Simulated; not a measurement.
# H_i (bond centre, by N) (+1) in a 54-atom cell of GaN (F-43m)

Aim: the structure, spin and electronic states of H_i (bond centre, by N) in GaN (F-43m) with charge +1. The model is a cell of 54 host atoms with 1 H put in.

Method: plane-wave PAW DFT, r2SCAN; relaxation and single points of a defect supercell at fixed charge in a uniform background.

## 1. Set-up

The cell holds 55 atoms: 27 Ga, 27 N and 1 H. Its edges and angles: a = 9.542 Å, b = 9.542 Å, c = 9.542 Å, α = 60.0°, β = 60.0°, γ = 60.0°. It derives from GaN (space group F-43m). Nearest the centre at fractional (0.375, 0.542, 0.375): H55 at 0.00 Å, Ga33 at 0.97 Å, N28 at 0.97 Å, N34 at 2.45 Å, N16 at 2.45 Å, N32 at 2.45 Å, Ga45 at 2.45 Å, Ga29 at 2.45 Å. The cell carries charge +1.

Coordinates:

```xyz
55
Lattice="0.0000 6.7473 6.7473 6.7473 0.0000 6.7473 6.7473 6.7473 0.0000" Properties=species:S:1:pos:R:3 pbc="T T T"
Ga    0.0000    0.0000    0.0000
N     1.1245    1.1245    1.1245
Ga    2.2491    2.2491    0.0000
N     3.3736    3.3736    1.1245
Ga    4.4982    4.4982    0.0000
N     5.6227    5.6227    1.1245
Ga    2.2491    0.0000    2.2491
N     3.3736    1.1245    3.3736
Ga    4.4982    2.2491    2.2491
N     5.6227    3.3736    3.3736
Ga    6.7473    4.4982    2.2491
N     7.8718    5.6227    3.3736
Ga    4.4982    0.0000    4.4982
N     5.6227    1.1245    5.6227
Ga    6.7473    2.2491    4.4982
N     7.8718    3.3736    5.6227
Ga    8.9964    4.4982    4.4982
N    10.1209    5.6227    5.6227
Ga    0.0000    2.2491    2.2491
N     1.1245    3.3736    3.3736
Ga    2.2491    4.4982    2.2491
N     3.3736    5.6227    3.3736
Ga    4.4982    6.7473    2.2491
N     5.6227    7.8718    3.3736
Ga    2.2491    2.2491    4.4982
N     3.3736    3.3736    5.6227
Ga    4.4982    4.4982    4.4982
N     5.6227    5.6227    5.6227
Ga    6.7473    6.7473    4.4982
N     7.8718    7.8718    5.6227
Ga    4.4982    2.2491    6.7473
N     5.6227    3.3736    7.8718
Ga    6.7473    4.4982    6.7473
N     7.8718    5.6227    7.8718
Ga    8.9964    6.7473    6.7473
N    10.1209    7.8718    7.8718
Ga    0.0000    4.4982    4.4982
N     1.1245    5.6227    5.6227
Ga    2.2491    6.7473    4.4982
N     3.3736    7.8718    5.6227
Ga    4.4982    8.9964    4.4982
N     5.6227   10.1209    5.6227
Ga    2.2491    4.4982    6.7473
N     3.3736    5.6227    7.8718
Ga    4.4982    6.7473    6.7473
N     5.6227    7.8718    7.8718
Ga    6.7473    8.9964    6.7473
N     7.8718   10.1209    7.8718
Ga    4.4982    4.4982    8.9964
N     5.6227    5.6227   10.1209
Ga    6.7473    6.7473    8.9964
N     7.8718    7.8718   10.1209
Ga    8.9964    8.9964    8.9964
N    10.1209   10.1209   10.1209
H     6.1850    5.0605    6.1850
```

Screening for the image-charge correction: ε∞ = 6.00, ε0 = 10.56, computed on the host (DFPT, PBEsol, on the r2SCAN cell), and a cell off the functional's own equilibrium shifts the ionic part.

The cell's shortest repeat is 9.5 Å.

## 2. Relaxing the atoms, r2SCAN

Each atom starts 0.05 Å or so off its site in a random direction: a symmetric start keeps its symmetry, and would miss off-centre moves and Jahn–Teller distortions. Forces are taken on a 2×2×2 shifted mesh. The cell holds 1 electron fewer than the neutral one, with a uniform background that keeps it neutral on the whole.

The input, qp1.relax/input.yaml:

```yaml
crystal:
  lattice:
    - [0.0, 2.24909694, 2.24909694]
    - [2.24909694, 0.0, 2.24909694]
    - [2.24909694, 2.24909694, 0.0]
  atoms:
    - { symbol: Ga, position: [0.0, 0.0, 0.0] }
    - { symbol: "N", position: [0.25, 0.25, 0.25] }
  supercell: [3, 3, 3]
  defects: [{ interstitial: { symbol: H, position: [0.375, 0.541667, 0.375] } }]
total_charge: 1
basis:
  ecutwfc: 500
  xc_grid: 2
hamiltonian:
  xc: r2scan
  pseudopotentials: { kind: paw, paw: { folder: soft_1 } }
kpoints:
  mp_grid: { grid: [2, 2, 2], shift: [0.5, 0.5, 0.5] }
scf:
  occupations: { method: fixed }
  max_iter: 60
output:
  forces: true
  charged_corrections: { epsilon: 6.0, static_epsilon: 10.56 }
relax:
  f_tol: 0.02
  max_steps: 80
  random_displacement: { amplitude: 0.05, seed: 4797 }
checkpoint:
  write: "../qp1.relax.run"
  compress: false
  write_wavefunctions: true
  write_every: 100000
```

Launch:

```bash
$ dft run input.yaml --threads 4 --pin off --max-ram 15073MiB --backend cpu --events-out ev --progress --plain --runs-dir out
```

Numbers of over 12 decimals in the logs are rounded to 6 here.

Log:

```text
[... repeated set-up lines and file paths are left out, and long positions are rounded to six places ...]
Engine: dft, aarch64-unknown-linux-gnu
Pseudopotentials: kind: paw
Pseudopotential: Ga, paw, valence charge 13, recommended cutoff 500 eV (meta_gga), soft_1/Ga.paw
Pseudopotential: N, paw, valence charge 5, recommended cutoff 500 eV (meta_gga), soft_1/N.paw
Pseudopotential: H, paw, valence charge 1, recommended cutoff 500 eV (meta_gga), soft_1/H.paw
Functional definition: r2SCAN
  parameter k0 = 0.174
  parameter k1 = 0.065
  parameter a1 = 4.9479
  exchange = r2scan_x(k0 = k0, k1 = k1, a1 = a1)
  correlation = r2scan_c
Crystal: 55 atoms, lattice volume = 614.353 Å³
Basis set: ecut = 500 eV, 15593 PW (Γ), exchange–correlation on 144×144×144 points (8 copies of the dense FFT grid, shifted against one another)
Bands: 298, of which v1, the nominal top of the filled ones, is band 243 counted from 1 (242 counted from 0)
Symmetry: 1 space group operations
k-points: 4 of 8 (time reversal used)
Non-local potential: Ga, projectors of the file, l = 0: 2, l = 1: 2, l = 2: 3, l = 3: 1
Non-local potential: N, projectors of the file, l = 0: 2, l = 1: 2, l = 2: 1
Non-local potential: H, projectors of the file, l = 0: 2, l = 1: 1
PAW form: soft (Blöchl's): semilocal exchange-correlation on the pseudo side does not see the compensation charge
PAW frozen core: Ga, regenerated for the run's functional (the file was generated under x = pbe(κ = 0.804, μ = 0.219515), c = pbe(β = 0.066725))
PAW frozen core: N, regenerated for the run's functional (the file was generated under x = pbe(κ = 0.804, μ = 0.219515), c = pbe(β = 0.066725))
PAW one-centre angular grid: Ga, 590 points (default); XC on 160 Gauss nodes
PAW one-centre angular grid: N, 302 points (default); XC on 160 Gauss nodes
PAW one-centre angular grid: H, 302 points (default); XC on 160 Gauss nodes
Initial density: superposition of atomic densities (chi_scale 0.1, normalization cell, long waves kept (reshape's long-wave potential 0.03 eV rms))
Initial wavefunctions: pseudopotential atomic-orbital guess
Functional: x = r2scan, c = r2scan; τ floored in thin density (d = 2e-4 eV/Å³)
SCF iter   1: F=—  HF=-112791.662899 eV  |F-HF|=—  |Δ(HF+E_count)|=         —  Δρ=1.23e-1  dr2=7.20e1  dr2_τ=7.83e0  ethr=3.10e-3  ⟨swp⟩=4.2  Hψ=3432  notcnv=0  defer=209
preconditioner: auto → Resta (q_TF=auto, 2.624 Å⁻¹)  ε∞=4.3  [insulator: Δε(μ)=3.273 eV  Ē_g=18.108 eV  n_scr=168 (ndim 8)  ℏωp=33.0 eV  f_vac=0.000  ε∞_Penn≈4.3]
SCF iter   2: F=—  HF=-112775.714692 eV  |F-HF|=—  |Δ(HF+E_count)|=    1.59e1  Δρ=5.42e-2  dr2=1.02e1  dr2_τ=1.02e0  ethr=3.10e-3  ⟨swp⟩=3.0  Hψ=2298  notcnv=0  defer=212
SCF iter   3: F=—  HF=-112776.374394 eV  |F-HF|=—  |Δ(HF+E_count)|=   6.60e-1  Δρ=1.83e-2  dr2=1.63e0  dr2_τ=1.11e-1  ethr=2.09e-3  ⟨swp⟩=2.0  Hψ=1080  notcnv=0  defer=209
SCF iter   4: F=—  HF=-112776.258166 eV  |F-HF|=—  |Δ(HF+E_count)|=   1.16e-1  Δρ=4.24e-3  dr2=6.54e-2  dr2_τ=3.75e-3  ethr=3.35e-4  ⟨swp⟩=2.0  Hψ=1973  notcnv=0  defer=212
SCF iter   5: F=—  HF=-112776.301467 eV  |F-HF|=—  |Δ(HF+E_count)|=   4.33e-2  Δρ=1.79e-3  dr2=1.94e-2  dr2_τ=2.98e-3  ethr=1.35e-5  ⟨swp⟩=3.0  Hψ=2281  notcnv=0  defer=212
SCF iter   6: F=—  HF=-112776.296709 eV  |F-HF|=—  |Δ(HF+E_count)|=   4.76e-3  Δρ=3.44e-4  dr2=7.10e-4  dr2_τ=3.86e-5  ethr=3.99e-6  ⟨swp⟩=3.0  Hψ=2302  notcnv=0  defer=212
SCF iter   7: F=—  HF=-112776.296929 eV  |F-HF|=—  |Δ(HF+E_count)|=   2.20e-4  Δρ=1.28e-4  dr2=6.54e-5  dr2_τ=6.78e-6  ethr=1.46e-7  ⟨swp⟩=2.0  Hψ=2016  notcnv=0  defer=212
SCF iter   8: F=—  HF=-112776.296942 eV  |F-HF|=—  |Δ(HF+E_count)|=   1.29e-5  Δρ=5.37e-5  dr2=1.51e-5  dr2_τ=9.79e-7  ethr=2.06e-9  ⟨swp⟩=5.0  Hψ=4766  notcnv=0
SCF iter   9: F=-112776.296943 eV  HF=-112776.296944 eV  |F-HF|=1.08e-6  |Δ(HF+E_count)|=   2.32e-6  Δρ=1.95e-5  dr2=2.23e-6  dr2_τ=2.67e-7  ethr=2.06e-9  ⟨swp⟩=4.0  Hψ=3431  notcnv=0
SCF 1 converged in 9 iterations: F = -112776.296943 eV  dr2 = 2.23e-6
  greatest PAW one-centre occupation: 0.995 electrons in one spin orbital (limit 2), on the Ga atom at site 32 (counted from 0), in its partial waves of l = 2
relax step   1: F+E_penalty+E_count = -112776.29694289 eV  Δ(F+E_penalty+E_count) = +0.000e0 eV  max|allowed force component| = 2.823e1 eV/Å  Δτ_max = 0.0000 Å  (9 SCF iters, dr2 threshold 1.00e-5 eV, accepted)
[... the SCF cycles and remarks between the steps are left out from here to the last step ...]
relax step   2: F+E_penalty+E_count = -112783.91438149 eV  Δ(F+E_penalty+E_count) = -7.617e0 eV  max|allowed force component| = 1.046e1 eV/Å  Δτ_max = 0.1419 Å  (7 SCF iters, dr2 threshold 1.00e-4 eV, accepted)
relax step   3: F+E_penalty+E_count = -112786.43702614 eV  Δ(F+E_penalty+E_count) = -2.523e0 eV  max|allowed force component| = 4.273e0 eV/Å  Δτ_max = 0.1604 Å  (6 SCF iters, dr2 threshold 1.00e-4 eV, accepted)
relax step   4: F+E_penalty+E_count = -112787.48584842 eV  Δ(F+E_penalty+E_count) = -1.049e0 eV  max|allowed force component| = 7.448e-1 eV/Å  Δτ_max = 0.1862 Å  (6 SCF iters, dr2 threshold 1.00e-4 eV, accepted)
relax step   5: F+E_penalty+E_count = -112787.55639383 eV  Δ(F+E_penalty+E_count) = -7.055e-2 eV  max|allowed force component| = 3.166e-1 eV/Å  Δτ_max = 0.1813 Å  (5 SCF iters, dr2 threshold 3.47e-5 eV, accepted)
relax step   6: F+E_penalty+E_count = -112787.57448439 eV  Δ(F+E_penalty+E_count) = -1.809e-2 eV  max|allowed force component| = 1.729e-1 eV/Å  Δτ_max = 0.2000 Å  (6 SCF iters, dr2 threshold 6.26e-6 eV, accepted)
relax step   7: F+E_penalty+E_count = -112787.57723688 eV  Δ(F+E_penalty+E_count) = -2.752e-3 eV  max|allowed force component| = 3.069e-1 eV/Å  Δτ_max = 0.1984 Å  (6 SCF iters, dr2 threshold 5.40e-6 eV, accepted)
relax step   8: F+E_penalty+E_count = -112787.61316166 eV  Δ(F+E_penalty+E_count) = -3.592e-2 eV  max|allowed force component| = 3.603e-1 eV/Å  Δτ_max = 0.2000 Å  (6 SCF iters, dr2 threshold 2.81e-5 eV, accepted)
relax step   9: F+E_penalty+E_count = -112787.60742249 eV  Δ(F+E_penalty+E_count) = +5.739e-3 eV  max|allowed force component| = 8.639e-1 eV/Å  Δτ_max = 0.1988 Å  (5 SCF iters, dr2 threshold 1.00e-4 eV, rejected (line search))
relax step  10: F+E_penalty+E_count = -112787.62665379 eV  Δ(F+E_penalty+E_count) = -1.349e-2 eV  max|allowed force component| = 1.469e-1 eV/Å  Δτ_max = 0.0977 Å  (7 SCF iters, accepted)
relax step  11: F+E_penalty+E_count = -112787.63843142 eV  Δ(F+E_penalty+E_count) = -1.178e-2 eV  max|allowed force component| = 4.085e-1 eV/Å  Δτ_max = 0.1000 Å  (6 SCF iters, dr2 threshold 3.58e-6 eV, accepted)
relax step  12: F+E_penalty+E_count = -112787.64528686 eV  Δ(F+E_penalty+E_count) = -6.855e-3 eV  max|allowed force component| = 8.785e-1 eV/Å  Δτ_max = 0.1465 Å  (6 SCF iters, dr2 threshold 2.77e-5 eV, accepted)
relax step  13: F+E_penalty+E_count = -112787.69489005 eV  Δ(F+E_penalty+E_count) = -4.960e-2 eV  max|allowed force component| = 3.214e-2 eV/Å  Δτ_max = 0.1740 Å  (5 SCF iters, dr2 threshold 1.00e-4 eV, accepted)
relax step  14: F+E_penalty+E_count = -112787.69490558 eV  Δ(F+E_penalty+E_count) = -1.553e-5 eV  max|allowed force component| = 3.266e-2 eV/Å  Δτ_max = 0.0000 Å  (5 SCF iters, accepted)
SCF iter   1: F=—  HF=-112787.694843 eV  |F-HF|=—  |Δ(HF+E_count)|=         —  Δρ=6.24e-4  dr2=9.33e-4  dr2_τ=1.27e-3  ethr=2.06e-6  ⟨swp⟩=5.0  Hψ=2789  notcnv=0  defer=212
SCF iter   2: F=—  HF=-112787.695314 eV  |F-HF|=—  |Δ(HF+E_count)|=   4.71e-4  Δρ=3.22e-4  dr2=2.19e-4  dr2_τ=9.52e-6  ethr=1.92e-7  ⟨swp⟩=2.0  Hψ=2232  notcnv=0  defer=212
SCF iter   3: F=—  HF=-112787.695356 eV  |F-HF|=—  |Δ(HF+E_count)|=   4.27e-5  Δρ=4.54e-5  dr2=8.87e-6  dr2_τ=7.98e-7  ethr=4.51e-8  ⟨swp⟩=2.0  Hψ=1905  notcnv=0  defer=202
SCF iter   4: F=—  HF=-112787.695313 eV  |F-HF|=—  |Δ(HF+E_count)|=   4.40e-5  Δρ=1.99e-5  dr2=1.59e-6  dr2_τ=1.56e-7  ethr=1.82e-9  ⟨swp⟩=2.0  Hψ=1962  notcnv=0  defer=202
SCF iter   5: F=—  HF=-112787.695312 eV  |F-HF|=—  |Δ(HF+E_count)|=   3.65e-7  Δρ=6.51e-6  dr2=2.28e-7  dr2_τ=9.98e-9  ethr=3.26e-10  ⟨swp⟩=2.0  Hψ=1962  notcnv=0  defer=202
SCF iter   6: F=-112787.695312 eV  HF=-112787.695312 eV  |F-HF|=4.80e-9  |Δ(HF+E_count)|=   9.24e-9  Δρ=2.19e-6  dr2=2.96e-8  dr2_τ=2.99e-9  ethr=2.06e-11  ⟨swp⟩=4.0  Hψ=4076  notcnv=0
SCF 15 converged in 6 iterations: F = -112787.695312 eV  dr2 = 2.96e-8
relax step  15: F+E_penalty+E_count = -112787.69531214 eV  Δ(F+E_penalty+E_count) = -4.066e-4 eV  max|allowed force component| = 4.163e-3 eV/Å  Δτ_max = 0.0167 Å  (6 SCF iters, accepted)
NSCF: frozen V_eff on 4 k-points
the band table was solved once a step of the walk had ended and its energy, with any forces and stress, was formed, with the checks that follow a solve (4578 applications of the Hamiltonian). They found nothing against the state; [...]
iter 1 solved again at ethr=6.09e-12 eV; its pass at ethr=3.10e-3 eV (dr2=2.96e-8 eV) is discarded
SCF iter   1: F=—  HF=-112787.695312 eV  |F-HF|=—  |Δ(HF+E_count)|=         —  Δρ=2.19e-6  dr2=2.96e-8  dr2_τ=2.99e-9  ethr=6.09e-12  ⟨swp⟩=1.0  Hψ=3312  notcnv=0
SCF iter   2: F=-112787.695312 eV  HF=-112787.695312 eV  |F-HF|=3.89e-9  |Δ(HF+E_count)|=   3.75e-9  Δρ=1.13e-6  dr2=8.47e-9  dr2_τ=5.11e-10  ethr=6.09e-12  ⟨swp⟩=3.0  Hψ=3152  notcnv=0
SCF 16 converged in 2 iterations: F = -112787.695312 eV  dr2 = 8.47e-9
NSCF: frozen V_eff on 4 k-points
the band table was solved once a step of the walk had ended and its energy, with any forces and stress, was formed, with the checks that follow a solve (3568 applications of the Hamiltonian). They found nothing against the state; [...]
SCF converged after 2 iterations
Free energy (F): -112787.695312 eV
Harris-Foulkes:  -112787.695312 eV  (|F-HF|=3.89e-9)
Internal energy: -112787.695312 eV  (E = F + TS)
E sigma→0 (E₀):  -112787.695312 eV
Fermi energy:    9.390766 eV
--- Per-component energies (eV) ---
  E_band       = -404.917448
  E_kinetic    = 6498.218660
  E_local      = -38146.324317  (includes V_loc(G=0)·N_el)
  E_nonlocal   = -1432.762673
  E_hartree    = 24229.246336
  E_xc         = -3128.641083
  E_vxc        = -3781.340842  (∫ρ·V_xc dr)
  E_paw        = -57818.257640  (= ΣΔE_a)
  E_vpaw       = -12207.342853  (= ΣTr[D̂ρ^β])
  E_aug_tail   = 0.000394  (compensation charges beyond the density's cutoff)
  E_vtau       = 206.141133  (kinetic-family band-sum trace: ∫τ·v_τ [+ j·A + Jᵃ·Aᵃ] dr)
  E_ewald      = -42970.743974
  E_core_change = -18.431014  (= ΣΔE_core)
  E_smearing   = -0.000000  (= −TS)
  E_closure    = -0.000000  (closes the sum)
  E_deformation_potential = 18.137281  (in the stress; not in F)
  Σ components = -112787.695312   (vs F -112787.695312, Δ=0.00e0)
--- Forces (eV/Å), atoms counted from 1 ---
  atom   1  Ga    -0.00024990     0.00057065    -0.00034400
  atom   2  N     -0.00106109     0.00070673    -0.00052853
  [... 13 atoms left out ...]
  atom  16  N      0.00039292     0.00003950     0.00048260
  [... 10 atoms left out ...]
  atom  27  Ga    -0.00414224    -0.00262890    -0.00402029
  atom  28  N     -0.00060224    -0.00122411    -0.00145669
  atom  29  Ga     0.00205166     0.00202034    -0.00329218
  [... 2 atoms left out ...]
  atom  32  N      0.00075878    -0.00009674     0.00026300
  atom  33  Ga     0.00263442    -0.00301914     0.00292171
  atom  34  N     -0.00276217     0.00141931    -0.00292841
  [... 10 atoms left out ...]
  atom  45  Ga    -0.00390819     0.00199929     0.00226833
  [... 5 atoms left out ...]
  atom  51  Ga     0.00054985     0.00157447     0.00276406
  [... 3 atoms left out ...]
  atom  55  H      0.00056950     0.00329205     0.00107748
  max |Σ_I F_I| component: 8.50e-3 eV/Å
--- Charged-cell corrections in eV (Makov–Payne, q = +1.000 e, ε = 10.560) ---
  F (periodic)     = -112787.695312  (uncorrected; the corrections below are reported, never added to it)
  E_corr1          = +0.231646  (monopole, q²α_M/2εL)
  F Makov-Payne    = -112787.463666  (F + E_corr1; no measured alignment; for a localised charge, not one spread in a band: unchecked)
  no potential alignment in this run, which stands beside a crystal: run the host's input off dft write-host-input, and read the two finished runs by dft place-levels (neither reads a slab, a wire or a sheet, whose cell leaves a vacuum)
--- Band table (eV) ---
  k-point 0: bands = ["-8.0908", "-7.1540", "-6.7524", "-6.6044", [... 290 left out ...] "18.8593", "18.9483", "19.5460", "20.1516"]
  k-point 1: bands = ["-8.0811", "-7.0108", "-6.8635", "-6.7194", [... 290 left out ...] "18.5219", "19.0330", "19.2318", "19.4474"]
  [... further k-points left out ...]
--- Relaxed structure (15 steps of the walk, 14 accepted, 0 SCFs on fresh bases) ---
  F+E_penalty+E_count = -112787.69531214 eV   max|allowed force component| = 4.163e-3 eV/Å
  atoms:
    - { symbol: Ga, position: [-0.001323, 0.000788, -0.001211] }
    - { symbol: N, position: [0.082198, 0.084303, 0.082310] }
    [... 13 atoms left out ...]
    - { symbol: N, position: [0.078792, 0.752114, 0.415789] }
    [... 10 atoms left out ...]
    - { symbol: Ga, position: [0.329548, 0.331741, 0.329672] }
    - { symbol: N, position: [0.421860, 0.423952, 0.421958] }
    - { symbol: Ga, position: [0.322853, 0.324948, 0.683302] }
    [... 2 atoms left out ...]
    - { symbol: N, position: [0.415680, 0.752112, 0.078900] }
    - { symbol: Ga, position: [0.322789, 0.685379, 0.322897] }
    - { symbol: N, position: [0.414496, 0.751137, 0.414608] }
    [... 10 atoms left out ...]
    - { symbol: Ga, position: [0.683174, 0.324965, 0.322978] }
    [... 5 atoms left out ...]
    - { symbol: Ga, position: [0.665871, 0.668017, 0.330118] }
    [... 3 atoms left out ...]
    - { symbol: H, position: [0.465891, 0.468402, 0.466082] }
```

The job ended after 12 min (4 threads of Arm Neoverse V2, shared host; peak memory 5.2 GiB).

Step by step:

```
step  energy less that of the first step (eV)  largest force component (eV/Å)
   1                                   0.0000                         28.2263
   2                                  -7.6174                         10.4607
   3                                 -10.1401                          4.2728
   4                                 -11.1889                          0.7448
   5                                 -11.2595                          0.3166
   6                                 -11.2775                          0.1729
   7                                 -11.2803                          0.3069
   8                                 -11.3162                          0.3603
   9                                 -11.3105                          0.8639
  10                                 -11.3297                          0.1469
  11                                 -11.3415                          0.4085
  12                                 -11.3483                          0.8785
  13                                 -11.3979                          0.0321
  14                                 -11.3980                          0.0327
  15                                 -11.3984                          0.0042
```

Relaxation step 9 was tried and not accepted.

The atoms that moved most (Å, from the sites as typed, ahead of the random displacement, the mean shift of all atoms taken out):

```
atom      dx      dy      dz  length
 H55   0.121   1.223   0.120   1.234
Ga33   0.057  -0.147   0.057   0.167
Ga29   0.056   0.036  -0.126   0.143
Ga45  -0.126   0.036   0.056   0.142
 N28   0.086   0.065   0.086   0.138
Ga27  -0.035  -0.056  -0.035   0.074
 N32  -0.015  -0.042   0.009   0.045
 N16   0.009  -0.042  -0.015   0.045
```

The largest force component ends at 0.0042 eV/Å, within the tolerance of 0.02 eV/Å. The energy fell by 11.40 eV, counted from the randomly displaced start.

Neighbours of H55 at the end:

```
atom  distance (Å)
 N28         1.033
Ga33         2.056
Ga29         2.058
Ga45         2.058
 N34         2.314
 N30         2.316
 N46         2.316
Ga35         2.764
Ga51         2.764
Ga47         2.766
```

[end of part 1 of 2]

[Logs are printed without paths, hosts, clocks, repeated set-up lines and the standing remarks that a program may print on its own settings, such as how far it seeks lower states.]

[Hosts, paths, dates, database ids (printed as entryN), source tags and the programs' standing remarks are cut or masked in the printed files.]

[A defect's name tells the site on which it was built; relaxed atoms can leave that site.]

[For some hosts the program warned that the k-mesh of the response run may be too coarse for force constants and the static dielectric constant; such warnings are not shown here.]
